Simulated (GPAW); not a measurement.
# Cost against accuracy in the optics of BN (Qingsongite), part 2 of 2

Aim: to see which settings the spectrum of BN (Qingsongite) depends on, and what each costs.

GPAW 26.7.0; DFT, PBE, plane-wave PAW (GPAW data sets), scalar-relativistic, RPA, optical limit.

So far. Step 5 (Scissors of 3 eV): ε∞ goes from 4.52 to 3.87, at about the same cost with the bands' step included (this step alone took 4.3 s, against 4.2 s). Step 6 (ALDA kernel): ε∞ goes from 4.52 to 4.57 and the main peak stays at 12.2 eV, at about the same cost with the bands' step included (this step alone took 4.6 s, against 4.2 s).

## Step 7: ALDA kernel with scissors of 0.5 eV (continued)

Level of this step: DFT, PBE, plane-wave PAW (GPAW data sets), scalar-relativistic, linear-response TDDFT with the ALDA kernel, optical limit (GPAW).

The runs together. The Im ε by photon energy; read off at these points:

| photon energy (eV) | base run | ALDA kernel with scissors of 0.5 eV |
| --- | --- | --- |
| 0.00 | 0 | 0 |
| 0.50 | 0.00269 | 0.00243 |
| 1.00 | 0.00545 | 0.00492 |
| 1.50 | 0.00833 | 0.00750 |
| 2.00 | 0.0114 | 0.0102 |
| 2.50 | 0.0148 | 0.0132 |
| 3.00 | 0.0185 | 0.0165 |
| 3.50 | 0.0228 | 0.0202 |
| 4.00 | 0.0278 | 0.0245 |
| 4.50 | 0.0337 | 0.0295 |
| 5.00 | 0.0411 | 0.0356 |
| 5.50 | 0.0503 | 0.0430 |
| 6.00 | 0.0623 | 0.0524 |
| 6.50 | 0.0788 | 0.0648 |
| 7.00 | 0.103 | 0.0817 |
| 7.50 | 0.140 | 0.106 |
| 8.00 | 0.210 | 0.145 |
| 8.50 | 0.404 | 0.217 |
| 9.00 | 1.87 | 0.419 |
| 9.50 | 4.25 | 1.95 |
| 10.00 | 7.34 | 4.45 |
| 10.50 | 7.31 | 7.63 |
| 11.00 | 9.56 | 7.52 |
| 11.50 | 11.1 | 9.80 |
| 12.00 | 14.1 | 11.5 |
| 12.18 | 14.6 | 13.7 |
| 12.50 | 11.0 | 14.3 |
| 12.67 | 10.5 | 14.9 |
| 13.00 | 8.86 | 11.1 |
| 13.50 | 6.28 | 8.77 |
| 13.77 | 7.32 | 6.04 |

ε∞ goes from 4.52 to 4.44 and the main peak goes from 12.2 to 12.7 eV, at about the same cost with the bands' step included (this step alone took 4.6 s, against 4.2 s). Kernel and scissors change together here, so their effects are mixed.

## Step 8: ALDA kernel with scissors of 1 eV

Contents of df.py:

```python
from gpaw.response.df import DielectricFunction

df = DielectricFunction('full.gpw', frequencies={'type': 'nonlinear', 'domega0': 0.03, 'omega2': 8},
                        ecut=70,
                        eta=0.12,
                        nbands=14,
                        eshift=1,
                        txt='df.txt')
for direction in ['x']:
    df.get_dielectric_function(xc='ALDA', direction=direction, filename=f'df_{direction}.csv')
```

The run is started by

```bash
$ OMP_NUM_THREADS=1 python df.py
```

Numbers of over 12 decimals in the logs are rounded to 6 here.

Log:

```text
Using integrator: PointIntegrator
NonLinearFrequencyDescriptor(from 0.000 to 64.253 eV, 496 points)
Nonperiodic BCs:  [False False False]
Using integrator: PointIntegrator
NonLinearFrequencyDescriptor(from 0.000 to 64.253 eV, 496 points)
Nonperiodic BCs:  [False False False]

Calculating chi0 body with:
    Ground state adapter containing:
    Number of spins: 1
    Number of kpoints: 6859
    Number of irreducible kpoints: 220
    Number of completely occupied states: 4
    Number of partially occupied states: 4

    Linear response parametrization:
    q_c: [0.0, 0.0, 0.0]
[...]
Calculating chi0 optical extensions with:
    Ground state adapter containing:
    Number of spins: 1
    Number of kpoints: 6859
    Number of irreducible kpoints: 220
    Number of completely occupied states: 4
    Number of partially occupied states: 4

    Linear response parametrization:
    Number of frequency points: 496
    Planewave cutoff: 70.0
    Number of bands: 14
    Number of planewaves: 15
    Broadening (eta): 0.12
Integrating chi0 head and wings.

Symmetries of q_c:
    Direct symmetries (Uq -> q): 24
    Indirect symmetries (TUq -> q): 24
In total 48 allowed symmetries.

220 groups of equivalent kpoints. 96.792535% reduction.

Integral kind: spectral function wings
```

Wall time 4.5 s (1 thread of Arm Neoverse V1, shared host); peak memory 0.24 GiB.

Read-outs, printed or worked out from the files:

- electronic dielectric constant ε∞, mean over x, y and z (by symmetry where fewer were run): 4.319
- main peak of Im epsilon, first axis: 13.16 eV

The runs together. Table of Im ε by photon energy; read off at these points:

| photon energy (eV) | base run | ALDA kernel with scissors of 1 eV |
| --- | --- | --- |
| 0.250 | 0.00134 | 0.00108 |
| 0.500 | 0.00269 | 0.00216 |
| 0.750 | 0.00406 | 0.00325 |
| 1.000 | 0.00545 | 0.00436 |
| 1.250 | 0.00687 | 0.00549 |
| 1.500 | 0.00833 | 0.00664 |
| 1.750 | 0.00983 | 0.00783 |
| 2.000 | 0.0114 | 0.00906 |
| 2.250 | 0.0130 | 0.0103 |
| 2.500 | 0.0148 | 0.0117 |
| 2.750 | 0.0166 | 0.0130 |
| 3.000 | 0.0185 | 0.0145 |
| 3.250 | 0.0206 | 0.0160 |
| 3.500 | 0.0228 | 0.0177 |
| 3.750 | 0.0252 | 0.0194 |
| 4.000 | 0.0278 | 0.0213 |
| 4.250 | 0.0306 | 0.0233 |
| 4.500 | 0.0337 | 0.0255 |
| 4.750 | 0.0372 | 0.0278 |
| 5.000 | 0.0411 | 0.0304 |
| 5.250 | 0.0454 | 0.0333 |
| 5.500 | 0.0503 | 0.0364 |
| 5.750 | 0.0559 | 0.0399 |
| 6.000 | 0.0623 | 0.0438 |
| 6.250 | 0.0699 | 0.0481 |
| 6.500 | 0.0788 | 0.0531 |
| 6.750 | 0.0895 | 0.0588 |
| 7.000 | 0.103 | 0.0654 |
| 7.250 | 0.119 | 0.0731 |
| 7.500 | 0.140 | 0.0823 |
| 7.750 | 0.169 | 0.0933 |
| 8.000 | 0.210 | 0.107 |
| 8.250 | 0.276 | 0.124 |
| 8.500 | 0.404 | 0.146 |
| 8.750 | 0.829 | 0.175 |
| 9.000 | 1.87 | 0.218 |
| 9.250 | 2.73 | 0.286 |
| 9.500 | 4.25 | 0.420 |
| 9.750 | 5.70 | 0.856 |
| 10.000 | 7.34 | 1.94 |
| 10.250 | 7.22 | 2.83 |
| 10.500 | 7.31 | 4.46 |
| 10.750 | 8.27 | 5.98 |
| 11.000 | 9.56 | 7.63 |
| 11.250 | 10.4 | 7.51 |
| 11.500 | 11.1 | 7.49 |
| 11.750 | 13.9 | 8.60 |
| 12.000 | 14.1 | 9.82 |
| 12.181 | 14.6 | 10.3 |
| 12.250 | 14.0 | 10.6 |
| 12.500 | 11.0 | 11.4 |
| 12.750 | 10.3 | 14.4 |
| 13.000 | 8.86 | 14.3 |
| 13.169 | 6.45 | 14.9 |
| 13.250 | 6.06 | 14.3 |
| 13.500 | 6.28 | 11.2 |
| 13.750 | 7.29 | 10.5 |

ε∞ goes from 4.52 to 4.32, at about the same cost with the bands' step included (this step alone took 4.5 s, against 4.2 s). Kernel and scissors change together here, so their effects are mixed.

## Step 9: The ladder

Times include the step that made the bands; memory is that of the last step alone.

Times are for 1 thread of Arm Neoverse V1, shared host. The series side by side:

| no. | run | electronic dielectric constant ε∞, mean over x, y and z (by symmetry where fewer were run) | time | memory (GiB) |
| --- | --- | --- | --- | --- |
| 1 | dielectric function, RPA | 4.517 | 26 s | 0.2 |
| 2 | scissors of 2 eV | 4.054 | 26 s | 0.2 |
| 3 | scissors of 3 eV | 3.868 | 26 s | 0.2 |
| 4 | ALDA kernel | 4.574 | 27 s | 0.24 |
| 5 | ALDA kernel with scissors of 0.5 eV | 4.441 | 27 s | 0.24 |
| 6 | ALDA kernel with scissors of 1 eV | 4.319 | 27 s | 0.24 |

## Step 10: Outcome

```yaml
electronic_dielectric_constant_eps_infinity_mean_over_x_y_and_z_by_symmetry_where_fewer_were_run_rpa: 4.52
main_peak_of_im_epsilon_first_axis: 12.2 eV
```

ε∞ moves most in “scissors of 3 eV” (-14 %), “scissors of 2 eV” (-10 %) and “ALDA kernel with scissors of 1 eV” (-4 %). On the mesh the gap is 4.45 eV and the least direct gap 8.80 eV, so on this mesh the band edges lie at different points. Across the runs of step 9 the electronic dielectric constant ε∞, mean over x, y and z (by symmetry where fewer were run) runs from 3.87 (scissors of 3 eV) to 4.57 (ALDA kernel). In the base spectrum excitons and phonon-assisted transitions are missing; PBE gaps are as a rule too small, which pulls the onset down and ε∞ up. The sum runs over mesh points, so small or evenly spaced maxima can still be ripples of the mesh.

[Machine, clock and banner lines and Python warnings are left out of the logs.]

[Logs are printed without paths, hosts, clocks, repeated set-up lines and the standing remarks that a program may print on its own settings, such as how far it seeks lower states.]

[Hosts, paths, dates, database ids (printed as entryN), source tags and the programs' standing remarks are cut or masked in the printed files.]
